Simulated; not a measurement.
# V_F-H in LiF (Fm-3m), charge 0, part 2 of 2

Wanted: the geometry of V_F-H at charge 0 in LiF (Fm-3m), and the states that it brings. We take a cell of 54 host atoms with 1 F taken out and 1 H put in.

Plane-wave PAW DFT, PBEsol; relaxation and single points of a defect supercell.

So far. Step 2 (Geometry, PBEsol): Neighbours of the added atoms: H54: Li34 2.01, Li28 2.01, Li46 2.01 Å.

## Step 3: Single point on the relaxed structure

Level of this step: plane-wave PAW DFT, PBEsol; single point of a neutral defect supercell on the structure relaxed with PBEsol; PAW set soft_1.

The relaxed structure is kept and the sampling changed to a 2×2×2 shifted mesh. This run also reports how far each state near the gap is spread.

The sampling is now a 2×2×2 shifted mesh.

File q0.point/input.yaml:

```yaml
crystal:
  checkpoint: "../q0.relax.run"
  host: checkpoint
basis:
  ecutwfc: 420
  xc_grid: 2
hamiltonian:
  xc: pbesol
  pseudopotentials: { kind: paw, paw: { folder: soft_1 }, xc_functional: pbe }
kpoints:
  mp_grid: { grid: [2, 2, 2], shift: [0.5, 0.5, 0.5] }
scf:
  occupations: { method: fermi_dirac, width: 0.01 }
  max_iter: 100
output:
  forces: true
  eigenvalues: true
  charged_corrections:
    epsilon: 2.09
    static_epsilon: 9.46
    defect_position: [0.5, 0.5, 0.5]
  eigenstates: { localisation: true }
  populations: true
  band_densities: [{ bands: [v1, v1] }, { bands: [c1, c1] }]
  write_density: true
  write_potential: true
  volumetric_format: npy
  elf: true
checkpoint:
  read: "../q0.relax.run"
  write: "../q0.point.run"
  compress: false
  write_wavefunctions: false
  write_every: 100000
```

Run with:

```bash
dft run input.yaml --threads 4 --pin off --max-ram 7536MiB --backend cpu --events-out ev --progress --plain --runs-dir out
```

Numbers of over 12 decimals in the logs are rounded to 6 here.

The program printed:

```text
[...]
crystal.checkpoint: the structure is that of <dir>, a `relax` run, at its step 4: its result, under pbesol at a charge of 0 e; 54 atoms read, 0 with a starting moment; crystal.structure_sha256 for this input is
[...]
Crystal: 54 atoms, lattice volume = 434.138 Å³
Basis set: ecut = 420 eV, 8441 PW (Γ), exchange–correlation on 120×120×120 points (8 copies of the dense FFT grid, shifted against one another)
Bands: 186, of which v1, the nominal top of the filled ones, is band 132 counted from 1 (131 counted from 0)
Symmetry: 1 space group operations
[...]
k-points: 4 of 8 (time reversal used)
[...]
iter 1 solved again at ethr=7.67e-7 eV; its pass at ethr=3.10e-3 eV (dr2=2.02e-3 eV) is discarded
[...]
SCF iter   6: F=-26389.964389 eV  HF=-26389.964389 eV  |F-HF|=5.80e-9  |Δ(HF+E_count)|=   1.52e-7  Δρ=1.65e-6  dr2=1.31e-8  ethr=3.79e-11  ⟨swp⟩=21.2  Hψ=5701  notcnv=0
SCF 1 converged in 6 iterations: F = -26389.964389 eV  dr2 = 1.31e-8
[...]
SCF converged after 6 iterations
Free energy (F): -26389.964389 eV
[...]
Internal energy: -26389.964389 eV  (E = F + TS)
E sigma→0 (E₀):  -26389.964389 eV
Fermi energy:    6.660924 eV
[...]
--- Forces (eV/Å), atoms counted from 1 ---
  atom   1  Li     0.00014834     0.00019608    -0.00007882
  atom   2  F     -0.00013335    -0.00030566     0.00026242
  [... 23 atoms left out ...]
  atom  26  F      0.00112319     0.00098582     0.00160140
  [... 1 atom left out ...]
  atom  28  Li     0.00458335     0.00431092     0.01101227
  [... 2 atoms left out ...]
  atom  31  F     -0.00008483     0.00190151    -0.00138906
  atom  32  Li     0.00446452     0.01155278     0.00445747
  [... 1 atom left out ...]
  atom  34  Li    -0.01095131    -0.00437106    -0.00448564
  [... 8 atoms left out ...]
  atom  43  F      0.00169758     0.00002447    -0.00187610
  atom  44  Li     0.01128173     0.00439808     0.00432301
  [... 1 atom left out ...]
  atom  46  Li    -0.00449894    -0.01174046    -0.00427171
  [... 3 atoms left out ...]
  atom  50  Li    -0.00431748    -0.00417307    -0.01144513
  [... 3 atoms left out ...]
  atom  54  H     -0.00013074    -0.00062142     0.00009875
  max |Σ_I F_I| component: 1.69e-5 eV/Å
--- Band table (eV) ---
[...]
[... further k-points left out ...]
--- Löwdin populations: 54 sites ---
  site symbol       q [e]
     0     Li      2.2211
     1      F      7.7196
  [... 23 atoms left out ...]
    25      F      7.7213
  [... 1 atom left out ...]
    27     Li      2.2447
  [... 2 atoms left out ...]
    30      F      7.7213
    31     Li      2.2447
  [... 1 atom left out ...]
    33     Li      2.2447
  [... 8 atoms left out ...]
    42      F      7.7213
    43     Li      2.2447
  [... 1 atom left out ...]
    45     Li      2.2447
  [... 3 atoms left out ...]
    49     Li      2.2447
  [... 3 atoms left out ...]
    53      H      1.5672
  spilling = 0.006031 (of n_electrons = 264.000000)
--- Band densities, each state counted as filled ---
  window                                       electrons  max residual (eV)  cut levels
  bands: [v1, v1]                               2.000000             1.1e-9           0
  bands: [c1, c1]                               2.000000             7.0e-5           0
```

The job ended after 43 s (4 threads of Arm Neoverse N1, shared host; peak memory 1.7 GiB).

In the SCF lines HF is the Harris–Foulkes energy and dr2 the Hartree energy of the density residual, in eV; the loop may stop once dr2 is under the threshold and the program's other checks hold. Hψ counts applications of the Hamiltonian.

Under PBEsol at a 2×2×2 shifted mesh the largest force component on this structure is 0.01 eV/Å.

From eigenstates.tsv, first k-point; energies on the run's zero. The participation number counts the atoms that a state is spread over, of 54; bands count from 0.

| spin | band | energy (eV) | occupation | participation | largest share on | share |
| --- | --- | --- | --- | --- | --- | --- |
| both | 126 | 0.678 | 2.00 | 25.0 | F12 | 0.05 |
| both | 127 | 0.707 | 2.00 | 24.1 | F53 | 0.06 |
| both | 128 | 0.707 | 2.00 | 24.1 | F2 | 0.06 |
| both | 129 | 0.803 | 2.00 | 25.3 | F14 | 0.05 |
| both | 130 | 0.803 | 2.00 | 25.3 | F6 | 0.05 |
| both | 131 | 3.005 | 2.00 | 2.3 | H54 | 0.65 |
| both | 132 | 10.227 | 0.00 | 52.1 | Li1 | 0.03 |
| both | 133 | 10.958 | 0.00 | 40.8 | H54 | 0.07 |
| both | 134 | 11.242 | 0.00 | 26.5 | H54 | 0.11 |
| both | 135 | 11.242 | 0.00 | 26.5 | H54 | 0.11 |
| both | 136 | 11.562 | 0.00 | 49.4 | F2 | 0.03 |

Under PBEsol at the first k-point of a 2×2×2 shifted mesh, the highest filled state is spread over 2 of 54 atoms, and the lowest empty one, 7.22 eV above it, is spread over 52 of 54 atoms.

Valence electrons by atom (Löwdin), nearest atoms first, with the excess over far atoms of the same element, which can also hold differences between inequivalent host sites (the log counts sites from 0):

| atom | distance from the centre (Å) | electrons | excess |
| --- | --- | --- | --- |
| H54 | 0.01 | 1.567 | - |
| Li32 | 2.00 | 2.245 | 0.024 |
| Li44 | 2.01 | 2.245 | 0.024 |
| Li50 | 2.01 | 2.245 | 0.024 |
| Li28 | 2.01 | 2.245 | 0.024 |
| Li34 | 2.02 | 2.245 | 0.024 |
| Li46 | 2.02 | 2.245 | 0.024 |
| F26 | 2.82 | 7.721 | 0.002 |

Smooth density of the highest filled band in the ac plane at fractional y = 0.500, through the centre, with atoms of F and H within 0.45 Å of it.

Ten steps, logarithmic in the rise over the least value, from '0' (0.0 Å⁻³) to '9' (1.2 Å⁻³), each cell a mean:
```
000000000000000000000000
001100000001100000000000
002310000002310000000000
001231000002310000000000
000033100003410000000000
000012000000210000000000
000000001110000000000000
000000012232100000000000
000000013444321000000000
000000023566542100000000
001121013578864200111100
002343012579985310243310
001223101368986420032210
000000000246776431000000
000000000123555421000000
000000000001233321000000
000000000000112110000000
000000000001000000010000
000000000003310000241000
000000000002420000132100
000000000002310000003310
000000000001210000001210
000000000000000000000000
000000000000000000000000
```
Columns run along a (8.5 Å), rows up along c (8.5 Å). Atoms in or near the plane, at fractional coordinates: F at (0.17, 0.17), F at (0.17, 0.50), F at (0.17, 0.83), F at (0.50, 0.17), F at (0.50, 0.83), F at (0.83, 0.17), F at (0.83, 0.50), F at (0.83, 0.83), H at (0.50, 0.50).

Smooth density of the lowest empty band in the ac plane at fractional y = 0.500, through the centre, with atoms of F and H within 0.45 Å of it.

Ten steps, logarithmic in the rise over the least value, from '0' (0.000 Å⁻³) to '9' (0.054 Å⁻³), each cell a mean:
```
554445544323444443334566
531224554112234442022456
534773454157633442377345
535997245359962443389624
543797245426761344258723
454244146642220244423303
455433456665311344443223
444555667765433334444444
432345677766543332234444
411224667766443331022344
415872456665444431266334
424895245555545543279624
442685134444556655269723
443243023334566666425512
444421123334567776643113
444444333334567776655444
433344443223456765444554
420223443101246664122455
414652344135524553477345
534895244248972453499724
542686234426872354279724
554244034432441345434424
665432234444211345543345
665554444444444444455556
```
Columns run along a (8.5 Å), rows up along c (8.5 Å). Atoms in or near the plane, at fractional coordinates: F at (0.17, 0.17), F at (0.17, 0.50), F at (0.17, 0.83), F at (0.50, 0.17), F at (0.50, 0.83), F at (0.83, 0.17), F at (0.83, 0.50), F at (0.83, 0.83), H at (0.50, 0.50).

ELF in the ac plane at fractional y = 0.500, through the centre, with atoms of F and H within 0.45 Å of it. It is the smooth field of the valence electrons, not physical close to the nuclei.

Ten even steps from '_' (0.23 × 1e-1) to '@' (9.98 × 1e-1), each cell a mean:
```
__--====::________--====::________--====..______
::++####**--____..++####**--____::++####**--____
..**########--__..**########--__..**########--__
__++##**++##**..__++##**++##**..__==##**++##**..
__::**##**####--__::**##**####--__::**##**####==
____--**######==____--**######==____::**######==
______::==**++--______::==**++::______::==**++--
__________....______..__......____________....__
__--==--..______..==**++::________--==--..______
::++####**--____::%%@@@@%%++____::++####**--____
..**########--__::%%@@@@@@@@++__..**########--__
__++##**++##**::..**@@@@@@@@%%::..==##**++##**..
__::**##**####==__--@@@@@@@@@@++__::**##**####==
____--**######==____==%%@@@@@@**..__--**######==
______::==**++--______--**%%%%==______::==**++--
__________....__________..::::..__________....__
__--====::________--====::______..--====..______
..++####**--____..++####**--____::++####**--____
..**########--__..**########--__..**########--__
__++##**++##**..__++##**++##**..__==##**++##**..
__::**##**####==__::**##**####--__::**##**####==
____--**######==____--**######==____--**######==
______::==**++--______::==**++::______::++**++--
__________....____________....____________....__
```
Columns run along a (8.5 Å), rows up along c (8.5 Å). Atoms in or near the plane, at fractional coordinates: F at (0.17, 0.17), F at (0.17, 0.50), F at (0.17, 0.83), F at (0.50, 0.17), F at (0.50, 0.83), F at (0.83, 0.17), F at (0.83, 0.50), F at (0.83, 0.83), H at (0.50, 0.50).

From the caveats of place-levels on the PBEsol run of this state at a 2×2×2 shifted mesh, each cut to its opening words:

- charge 0: its alignment with the host at atomic sites is doubtful: the cell is too small to show whether the defect's potential has decayed: take a larger one

## Step 4: Summary of results

| Item | Value |
| --- | --- |
| charge | 0 |
| total moment | none, the run has no spin polarisation |
| energy gained in the first finished relaxation of this state as set up | 0.50 eV, from the start as set up |
| largest displacement from the places given at the start | 0.33 Å |
| atoms nearest to the centre | H 0.01, Li 2.00, Li 2.01, Li 2.01, Li 2.01, Li 2.02, Li 2.02 Å |
| highest filled state at the first k-point | spread over 2 of 54 atoms |
| lowest empty state at the first k-point | 7.22 eV above it, spread over 52 of 54 atoms |

In words: At charge 0 the cell relaxes by 0.50 eV from its start (a figure that depends in part on that start) in its first finished relaxation; after the last one (PBEsol) atoms stand up to 0.33 Å from the places given at the start; at the first k-point the highest filled state is spread over 2 of 54 atoms and the lowest empty one lies 7.22 eV above it. place-levels (PBEsol) holds charge 0 at 0 μB (lowest) and 2 μB (5.61 eV over the lowest), and puts (+1/0) at 1.89 eV above the valence top, with a gap of 9.06 eV. The energy fell by 0.495 eV from the randomly displaced start; against the sites as typed, H54 ends farthest off, by 0.33 Å, once the mean shift is taken out. What this leaves open: the images are only 8.5 Å apart; PBEsol makes the gap too small and tends to spread out bound carriers.

[Logs are printed without paths, hosts, clocks, repeated set-up lines and the standing remarks that a program may print on its own settings, such as how far it seeks lower states.]

[Hosts, paths, dates, database ids (printed as entryN), source tags and the programs' standing remarks are cut or masked in the printed files.]

[A defect's name tells the site on which it was built; relaxed atoms can leave that site.]

[For some hosts the program warned that the k-mesh of the response run may be too coarse for force constants and the static dielectric constant; such warnings are not shown here.]
